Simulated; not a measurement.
Records of electronic-structure calculations.

```
! title: Lattice dynamics of Ru (P6_3/mmc, 2 atoms in the cell)
! method: DFT PBEsol, scalar-relativistic, plane waves, PAW; PAW set soft_1
! program: unnamed code
! settings of one run: cutoff 420 eV, 21×21×12 k-mesh, 3×3×4 q-mesh, Methfessel-Paxton occupations, smearing width 0.2 eV, PAW set soft 1
! cost: 4 runs, 7.7 min in all on 4 threads of Arm Neoverse V2, shared host (the runs of this entry)
! notes: With no gap, or one that is small against the smearing, the frequencies hang on the k mesh and the smearing, most of all near Kohn anomalies. The PAW files were made for PBE and serve the other functionals too. The q mesh stands for a supercell only 8.1 Å across, so branches between the solved wavevectors are rough. These are harmonic frequencies at zero temperature: anharmonic shifts, linewidths and thermal expansion are left out.
! space group after relaxation (within 0.01 Å): P6_3/mmc
! volume per atom: 13.3 Å³
! electronic character: no gap on this mesh
! highest optical mode at the zone centre (no LO-TO term): 269 cm⁻¹
! lowest optical zone-centre mode: 207 cm⁻¹
! lowest mode on the q mesh (acoustic modes at Γ apart): 73.5 cm⁻¹
! highest frequency on the path or at a solved wavevector: 280 cm⁻¹
! zero-point energy per atom: 38.0 meV
! heat capacity at 300 K: 23.0 J/(mol atoms K)
! vibrational entropy at 300 K: 27.2 J/(mol atoms K)
! Debye temperature (second moment): 389 K
! imaginary modes on the 3×3×4 q mesh: none
CELL_PARAMETERS angstrom
2.69119 0.00000 0.00000
-1.34560 2.33064 0.00000
0.00000 0.00000 4.24766
ATOMIC_POSITIONS crystal
Ru 0.33333 0.66667 0.25000
Ru 0.66667 0.33333 0.75000
```

[Logs are printed without paths, hosts, clocks, repeated set-up lines and the standing remarks that a program may print on its own settings, such as how far it seeks lower states.]

[Hosts, paths, dates, database ids (printed as entryN), source tags and the programs' standing remarks are cut or masked in the printed files.]
